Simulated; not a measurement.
# λ, α²F and ρ(T) of TiSe2 (P-3m1), part 3 of 5

The plan: relax TiSe2 (P-3m1), check its phonons, and, if the lattice is stable, compute its Eliashberg function and ρ(T).

DFT PBE, scalar-relativistic, plane waves, PAW.

So far, highest frequency, solved or plainly interpolated (cm⁻¹): step 5 (lattice stability: q 2×2×1, k 6×6×3) 297. The relaxed cell has a = 3.543, c = 6.748 Å (conventional setting).

### 6. Resistivity: q 2×2×1, k 6×6×3, scattering 8×8×8

A first run on coarse meshes.

Contents of input.yaml:

```yaml
crystal:
  lattice:
    - [3.5431818905, 0.0, 0.0]
    - [-1.7715909452, 3.0684855274, 0.0]
    - [0.0, 0.0, 6.7482880072]
  atoms:
    - { symbol: Ti, position: [0.0, 0.0, 0.0] }
    - { symbol: Se, position: [0.3333333333, 0.6666666667, 0.2290920707] }
    - { symbol: Se, position: [0.6666666667, 0.3333333333, 0.7709079293] }
kpoints:
  mp_grid: { grid: [6, 6, 3] }
hamiltonian:
  xc: pbe
scf:
  occupations: { method: methfessel_paxton, width: 0.2 }
output:
  eigenvalues: true
phonons:
  method: dfpt
  qmesh: [2, 2, 1]
  temperatures: { t_max: 1000, t_step: 50 }
  qpath:
    path:
      - [[0.0, 0.0, 0.0], [0.5, 0.0, 0.0], [0.33333333, 0.33333333, 0.0], [0.0, 0.0, 0.0], [0.0, 0.0, 0.5], [0.5, 0.0, 0.5], [0.33333333, 0.33333333, 0.5], [0.0, 0.0, 0.5]]
      - [[0.5, 0.0, 0.5], [0.5, 0.0, 0.0]]
      - [[0.33333333, 0.33333333, 0.5], [0.33333333, 0.33333333, 0.0]]
    npoints: 10
  electrical_resistivity:
    mesh: [8, 8, 8]
    temperatures: [20.0, 50.0, 77.0, 100.0, 150.0, 200.0, 300.0, 400.0, 600.0, 800.0]
  superconductivity: { mesh: [8, 8, 8], eliashberg_equations: false }
  electron_occupations: "off"
```

Started as:

```sh
$ dft run input.yaml --threads 4 --pin off --max-ram 10240MiB --backend cpu --events-out ev --progress --plain --runs-dir out
```

The program printed:

```text
[the first part of the log is left out]
  E_kinetic    = 508.355004
  E_local      = -6666.588866  (includes V_loc(G=0)·N_el)
  E_nonlocal   = -1185.173883
  E_hartree    = 3198.531789
  E_xc         = -306.471724
  E_vxc        = -319.022240  (∫ρ·V_xc dr)
  E_paw        = -4868.868423  (= ΣΔE_a)
  E_vpaw       = 269.247930  (= ΣTr[D̂ρ^β])
  E_aug_tail   = -0.001093  (compensation charges beyond the density's cutoff)
  E_ewald      = -4120.972891
  E_smearing   = -0.003643  (= −TS)
  E_closure    = -0.000000  (closes the sum)
  Σ components = -13441.193730   (vs F -13441.193730, Δ=0.00e0)
--- Band table (eV; the first three rows and the last of 17) ---
  k-point 0: bands = ["-49.7172", "-39.3075", "-39.3075", "-39.3072", "-39.3072", "-39.2857", "-39.2857", "-39.2854", "-39.2854", "-39.2749", "-39.2746", "-25.9451", "-25.9264", "-25.9264", "-5.7636", "-4.7216", "3.0996", "5.7128", "5.7128", "7.3016", "8.3713", "8.3713", "8.3773", "8.3773", "8.5659", "11.3369", "11.3369"]
  k-point 1: bands = ["-49.7172", "-39.3075", "-39.3075", "-39.3072", "-39.3072", "-39.2857", "-39.2857", "-39.2854", "-39.2854", "-39.2748", "-39.2746", "-25.9451", "-25.9263", "-25.9263", "-5.6925", "-4.8303", "3.5603", "5.7210", "5.7210", "6.2172", "8.3399", "8.3399", "8.3695", "8.3695", "8.9011", "11.3983", "11.3983"]
  k-point 2: bands = ["-49.7155", "-39.3073", "-39.3073", "-39.3071", "-39.3068", "-39.2859", "-39.2859", "-39.2854", "-39.2854", "-39.2746", "-39.2744", "-25.9479", "-25.9402", "-25.9312", "-5.4837", "-4.6043", "3.4662", "5.0028", "5.7752", "6.3293", "7.3675", "7.4505", "8.3552", "9.1110", "9.1923", "10.6592", "11.1689"]
  k-point 16: bands = ["-49.7096", "-39.3066", "-39.3063", "-39.3063", "-39.3060", "-39.2861", "-39.2861", "-39.2857", "-39.2856", "-39.2738", "-39.2738", "-25.9852", "-25.9852", "-25.9234", "-4.1807", "-4.1807", "3.9598", "3.9598", "4.0039", "5.1987", "5.6919", "5.6919", "9.0252", "9.2946", "9.2946", "10.9032", "10.9032"]
--- Phonons (Γ-DFPT): 4 representative perturbations + reference (Σ response iterations 18) ---
  ASR residual: 2.185e-5 → 0.000e0 eV/Å²; symmetrization residual: 1.900e-7 eV/Å²
  ASR residual per site (eV/Å²): 2.19e-5 2.85e-6 2.85e-6
  Γ frequencies (cm⁻¹): 0.00 0.00 0.00 132.29 132.29 169.65 169.65 192.63 284.62
--- Phonons (arbitrary-q DFPT): 2 irreducible q on the 2×2×1 mesh ---
  q = [0.0000, 0.0000, 0.0000] (star 1, of the zone-centre solve; hermiticity 3.47e-8, symmetrization 1.16e-10): -0.00 0.00 0.00 132.29 132.29 169.65 169.65 192.63 284.62
  q = [0.0000, -0.5000, 0.0000] (star 3, 6 solved perturbations on 34 of 108 k-point pairs; hermiticity 1.53e-6, symmetrization 7.66e-7): 11.34 91.11 112.72 135.91 136.02 158.29 183.87 193.81 297.11
  sum rule: each row above includes the acoustic sum rule's correction from the zone centre's row sums; it moved no ω² by more than (0.35 cm⁻¹)²
  mesh force constants: q→R imaginary residual 2.38e-17; ASR residual 2.185e-5 → 0.000e0 eV/Å²; symmetrization residual 7.105e-15 eV/Å²
  interpolated dispersion: 93 rows × 9 modes
  density of states and harmonic sums: on the 20×20×9 q-mesh, interpolated from the force constants of a 2×2×1 supercell (no non-analytic term)
  largest difference from the sums on the solved wave vectors: F 3.98e-2 eV, S 1.04e-4 and C_V 6.40e-5 eV/K
  zero-point energy: 0.083466 eV/cell   skipped modes (ω ≤ 0): 15, of them read as no rigid motion or as one in doubt: 12 (6.667e-3 modes/cell left out, lowest 0.00 cm⁻¹)   left out of the sums: 8.33e-4 of the cell's modes: C_V's classical limit lies that fraction below 3 k_B per atom; for a crystal, a wire or a layer, F and S can be off by more, and a phonons.interpolated_qmesh denser along its periods is the remedy for the sampling
Error: electrical resistivity: the lowest mode at the wavevector [0.0000, 0.0000, 0.1250] has zero frequency, as a layer's or a chain's that nothing holds: the electrons' scattering needs a crystal or sheet that is bound throughout
The harmonic force constants that this run solved are whole in <dir>
```

The job ended after 18 s (4 threads of Arm Neoverse V2, shared host; peak memory 0.58 GiB).

The run ended with an error.

The program's message: “electrical resistivity: the lowest mode at the wavevector [0.0000, 0.0000, 0.1250] has zero frequency, as a layer's or a chain's that nothing holds: the electrons' scattering needs a crystal or sheet …”

On so coarse a q mesh the interpolation leaves a mode at zero frequency, and the run stops; a finer q mesh removes it.

### 7. Electron–phonon run: q 3×3×1, k 9×9×3, scattering 12×12×8

The next rung changes the q mesh, which sets the reach of the force constants and couplings; the k mesh of the density and its response; the scattering mesh, which samples the Fermi surface.

input.yaml, the sections that differ from step 6:

```yaml
kpoints:
  mp_grid: { grid: [9, 9, 3] }
phonons:
  method: dfpt
  qmesh: [3, 3, 1]
  temperatures: { t_max: 1000, t_step: 50 }
  qpath:
    path:
      - [[0.0, 0.0, 0.0], [0.5, 0.0, 0.0], [0.33333333, 0.33333333, 0.0], [0.0, 0.0, 0.0], [0.0, 0.0, 0.5], [0.5, 0.0, 0.5], [0.33333333, 0.33333333, 0.5], [0.0, 0.0, 0.5]]
      - [[0.5, 0.0, 0.5], [0.5, 0.0, 0.0]]
      - [[0.33333333, 0.33333333, 0.5], [0.33333333, 0.33333333, 0.0]]
    npoints: 10
  electrical_resistivity:
    mesh: [12, 12, 8]
    temperatures: [20.0, 50.0, 77.0, 100.0, 150.0, 200.0, 300.0, 400.0, 600.0, 800.0]
  superconductivity: { mesh: [12, 12, 8] }
# crystal, hamiltonian, scf, output: as in step 6
```

The program printed:

```text
[the first part of the log is left out]
  E_local      = -6666.720095  (includes V_loc(G=0)·N_el)
  E_nonlocal   = -1185.238244
  E_hartree    = 3198.669541
  E_xc         = -306.505847
  E_vxc        = -319.065034  (∫ρ·V_xc dr)
  E_paw        = -4868.821839  (= ΣΔE_a)
  E_vpaw       = 269.325950  (= ΣTr[D̂ρ^β])
  E_aug_tail   = -0.001093  (compensation charges beyond the density's cutoff)
  E_ewald      = -4120.972891
  E_smearing   = 0.000513  (= −TS)
  E_closure    = 0.000000  (closes the sum)
  Σ components = -13441.203050   (vs F -13441.203050, Δ=0.00e0)
--- Band table (eV; the first three rows and the last of 31) ---
  k-point 0: bands = ["-49.7344", "-39.2937", "-39.2937", "-39.2934", "-39.2934", "-39.2745", "-39.2745", "-39.2741", "-39.2741", "-39.2645", "-39.2642", "-25.9613", "-25.9425", "-25.9425", "-5.7574", "-4.7145", "3.0990", "5.7115", "5.7115", "7.3040", "8.3602", "8.3602", "8.3850", "8.3850", "8.5583", "11.3337", "11.3337"]
  k-point 1: bands = ["-49.7344", "-39.2937", "-39.2937", "-39.2934", "-39.2934", "-39.2744", "-39.2744", "-39.2742", "-39.2742", "-39.2645", "-39.2643", "-25.9613", "-25.9425", "-25.9425", "-5.6862", "-4.8234", "3.5597", "5.7197", "5.7197", "6.2187", "8.3471", "8.3471", "8.3589", "8.3589", "8.8938", "11.3951", "11.3951"]
  k-point 2: bands = ["-49.7336", "-39.2937", "-39.2935", "-39.2935", "-39.2933", "-39.2746", "-39.2745", "-39.2741", "-39.2741", "-39.2644", "-39.2641", "-25.9591", "-25.9525", "-25.9447", "-5.6297", "-4.6602", "3.2656", "5.3308", "5.7452", "7.1392", "7.4685", "7.6768", "8.4245", "8.9514", "8.9874", "10.8555", "11.2305"]
  k-point 30: bands = ["-49.7268", "-39.2929", "-39.2925", "-39.2925", "-39.2922", "-39.2748", "-39.2748", "-39.2744", "-39.2743", "-39.2634", "-39.2634", "-26.0013", "-26.0013", "-25.9396", "-4.1738", "-4.1738", "3.9630", "3.9630", "4.0090", "5.2048", "5.6905", "5.6905", "9.0154", "9.2845", "9.2845", "10.8946", "10.8946"]
--- Phonons (Γ-DFPT): 4 representative perturbations + reference (Σ response iterations 17) ---
  ASR residual: 1.431e-5 → 0.000e0 eV/Å²; symmetrization residual: 2.673e-7 eV/Å²
  ASR residual per site (eV/Å²): 1.43e-5 1.59e-6 1.59e-6
  Γ frequencies (cm⁻¹): 0.00 0.00 0.00 132.88 132.88 141.49 141.49 189.33 285.55
--- Phonons (arbitrary-q DFPT): 3 irreducible q on the 3×3×1 mesh ---
  q = [0.0000, 0.0000, 0.0000] (star 1, of the zone-centre solve; hermiticity 4.85e-8, symmetrization 1.16e-10): -0.00 0.00 0.00 132.88 132.88 141.49 141.49 189.33 285.55
  q = [0.0000, 0.3333, 0.0000] (star 6, 6 solved perturbations on 135 of 243 k-point pairs; hermiticity 4.08e-8, symmetrization 2.03e-9): 66.45 70.84 97.27 126.93 140.05 162.29 179.86 215.65 288.50
  q = [0.3333, 0.3333, 0.0000] (star 2, 4 solved perturbations in 348 linear systems a pass and spin channel, the states on 126 of 243 k-point pairs; hermiticity 9.32e-7, symmetrization 4.66e-7): 83.89 135.71 135.71 148.26 148.26 180.20 189.05 257.12 257.12
  sum rule: each row above includes the acoustic sum rule's correction from the zone centre's row sums; it moved no ω² by more than (0.29 cm⁻¹)²
  mesh force constants: q→R imaginary residual 0.00e0; ASR residual 1.431e-5 → 0.000e0 eV/Å²; symmetrization residual 8.882e-15 eV/Å²
  interpolated dispersion: 93 rows × 9 modes
  density of states and harmonic sums: on the 21×21×9 q-mesh, interpolated from the force constants of a 3×3×1 supercell (no non-analytic term)
  largest difference from the sums on the solved wave vectors: F 9.12e-2 eV, S 1.19e-4 and C_V 2.81e-5 eV/K
  zero-point energy: 0.084626 eV/cell   skipped modes (ω ≤ 0): 15, of them read as no rigid motion or as one in doubt: 12 (6.047e-3 modes/cell left out, lowest 0.00 cm⁻¹)   left out of the sums: 7.56e-4 of the cell's modes: C_V's classical limit lies that fraction below 3 k_B per atom; for a crystal, a wire or a layer, F and S can be off by more, and a phonons.interpolated_qmesh denser along its periods is the remedy for the sampling
Error: electrical resistivity: the lowest mode at the wavevector [0.0000, 0.0000, -0.5000] has zero frequency, as a layer's or a chain's that nothing holds: the electrons' scattering needs a crystal or sheet that is bound throughout
The harmonic force constants that this run solved are whole in <dir>
```

Run time: 69 s. Hardware: 4 threads; peak memory 0.97 GiB.

The run ended with an error.

The program's message: “electrical resistivity: the lowest mode at the wavevector [0.0000, 0.0000, -0.5000] has zero frequency, as a layer's or a chain's that nothing holds: the electrons' scattering needs a crystal or sheet …”

On so coarse a q mesh the interpolation leaves a mode at zero frequency, and the run stops; a finer q mesh removes it.

### 8. Resistivity: cutoff 700 eV

The cutoff alone departs from the run on q 2×2×1, k 6×6×3, scattering 8×8×8.

input.yaml, the sections that differ from step 7:

```yaml
kpoints:
  mp_grid: { grid: [6, 6, 3] }
basis:
  ecutwfc: 700.0
phonons:
  method: dfpt
  qmesh: [2, 2, 1]
  temperatures: { t_max: 1000, t_step: 50 }
  qpath:
    path:
      - [[0.0, 0.0, 0.0], [0.5, 0.0, 0.0], [0.33333333, 0.33333333, 0.0], [0.0, 0.0, 0.0], [0.0, 0.0, 0.5], [0.5, 0.0, 0.5], [0.33333333, 0.33333333, 0.5], [0.0, 0.0, 0.5]]
      - [[0.5, 0.0, 0.5], [0.5, 0.0, 0.0]]
      - [[0.33333333, 0.33333333, 0.5], [0.33333333, 0.33333333, 0.0]]
    npoints: 10
  electrical_resistivity:
    mesh: [8, 8, 8]
    temperatures: [20.0, 50.0, 77.0, 100.0, 150.0, 200.0, 300.0, 400.0, 600.0, 800.0]
  superconductivity: { mesh: [8, 8, 8], eliashberg_equations: false }
  electron_occupations: "off"
# crystal, hamiltonian, scf, output: as in step 7
```

The program printed:

```text
[the first part of the log is left out]
  E_kinetic    = 508.352093
  E_local      = -6666.643218  (includes V_loc(G=0)·N_el)
  E_nonlocal   = -1185.068263
  E_hartree    = 3198.580227
  E_xc         = -306.472243
  E_vxc        = -319.023038  (∫ρ·V_xc dr)
  E_paw        = -4868.968348  (= ΣΔE_a)
  E_vpaw       = 269.029716  (= ΣTr[D̂ρ^β])
  E_aug_tail   = -0.000122  (compensation charges beyond the density's cutoff)
  E_ewald      = -4120.972891
  E_smearing   = -0.003643  (= −TS)
  E_closure    = -0.000000  (closes the sum)
  Σ components = -13441.196409   (vs F -13441.196409, Δ=0.00e0)
--- Band table (eV; the first three rows and the last of 17) ---
  k-point 0: bands = ["-49.7180", "-39.3107", "-39.3107", "-39.3104", "-39.3104", "-39.2889", "-39.2889", "-39.2886", "-39.2886", "-39.2781", "-39.2778", "-25.9457", "-25.9270", "-25.9270", "-5.7638", "-4.7218", "3.0994", "5.7127", "5.7127", "7.3014", "8.3711", "8.3711", "8.3771", "8.3771", "8.5656", "11.3362", "11.3362"]
  k-point 1: bands = ["-49.7180", "-39.3107", "-39.3107", "-39.3104", "-39.3104", "-39.2889", "-39.2889", "-39.2886", "-39.2886", "-39.2780", "-39.2778", "-25.9457", "-25.9270", "-25.9270", "-5.6927", "-4.8305", "3.5600", "5.7209", "5.7209", "6.2170", "8.3397", "8.3397", "8.3692", "8.3692", "8.9007", "11.3976", "11.3976"]
  k-point 2: bands = ["-49.7163", "-39.3105", "-39.3105", "-39.3103", "-39.3100", "-39.2891", "-39.2891", "-39.2886", "-39.2886", "-39.2778", "-39.2776", "-25.9486", "-25.9408", "-25.9318", "-5.4839", "-4.6045", "3.4659", "5.0026", "5.7751", "6.3291", "7.3673", "7.4502", "8.3549", "9.1107", "9.1920", "10.6585", "11.1682"]
  k-point 16: bands = ["-49.7104", "-39.3098", "-39.3095", "-39.3095", "-39.3092", "-39.2893", "-39.2893", "-39.2889", "-39.2888", "-39.2770", "-39.2770", "-25.9859", "-25.9859", "-25.9240", "-4.1809", "-4.1809", "3.9595", "3.9595", "4.0036", "5.1983", "5.6917", "5.6917", "9.0249", "9.2943", "9.2943", "10.9025", "10.9025"]
--- Phonons (Γ-DFPT): 4 representative perturbations + reference (Σ response iterations 18) ---
  ASR residual: 7.526e-6 → 0.000e0 eV/Å²; symmetrization residual: 1.989e-7 eV/Å²
  ASR residual per site (eV/Å²): 7.53e-6 4.96e-6 4.96e-6
  Γ frequencies (cm⁻¹): 0.00 0.00 0.00 132.31 132.31 169.72 169.72 192.64 284.67
--- Phonons (arbitrary-q DFPT): 2 irreducible q on the 2×2×1 mesh ---
  q = [0.0000, 0.0000, 0.0000] (star 1, of the zone-centre solve; hermiticity 3.63e-8, symmetrization 1.16e-10): -0.00 0.00 0.00 132.31 132.31 169.72 169.72 192.64 284.67
  q = [0.0000, -0.5000, 0.0000] (star 3, 6 solved perturbations on 34 of 108 k-point pairs; hermiticity 4.29e-8, symmetrization 2.25e-8): 12.49 91.15 112.74 135.92 136.06 158.31 183.88 193.85 297.15
  sum rule: each row above includes the acoustic sum rule's correction from the zone centre's row sums; it moved no ω² by more than (0.21 cm⁻¹)²
  mesh force constants: q→R imaginary residual 2.38e-17; ASR residual 7.526e-6 → 0.000e0 eV/Å²; symmetrization residual 7.105e-15 eV/Å²
  interpolated dispersion: 93 rows × 9 modes
  density of states and harmonic sums: on the 20×20×9 q-mesh, interpolated from the force constants of a 2×2×1 supercell (no non-analytic term)
  largest difference from the sums on the solved wave vectors: F 4.58e-2 eV, S 1.10e-4 and C_V 6.40e-5 eV/K
  zero-point energy: 0.083487 eV/cell   skipped modes (ω ≤ 0): 15, of them read as no rigid motion or as one in doubt: 12 (6.667e-3 modes/cell left out, lowest 0.00 cm⁻¹)   left out of the sums: 8.33e-4 of the cell's modes: C_V's classical limit lies that fraction below 3 k_B per atom; for a crystal, a wire or a layer, F and S can be off by more, and a phonons.interpolated_qmesh denser along its periods is the remedy for the sampling
Error: electrical resistivity: the lowest mode at the wavevector [0.0000, 0.0000, 0.3750] has zero frequency, as a layer's or a chain's that nothing holds: the electrons' scattering needs a crystal or sheet that is bound throughout
The harmonic force constants that this run solved are whole in <dir>
```

The job ended after 37 s (4 threads; peak memory 0.85 GiB).

The run ended with an error.

The program's message: “electrical resistivity: the lowest mode at the wavevector [0.0000, 0.0000, 0.3750] has zero frequency, as a layer's or a chain's that nothing holds: the electrons' scattering needs a crystal or sheet …”

On so coarse a q mesh the interpolation leaves a mode at zero frequency, and the run stops; a finer q mesh removes it.

(Part 3 of 5 ends here.)

[Logs are printed without paths, hosts, clocks, repeated set-up lines and the standing remarks that a program may print on its own settings, such as how far it seeks lower states.]

[Hosts, paths, dates, database ids (printed as entryN), source tags and the programs' standing remarks are cut or masked in the printed files.]
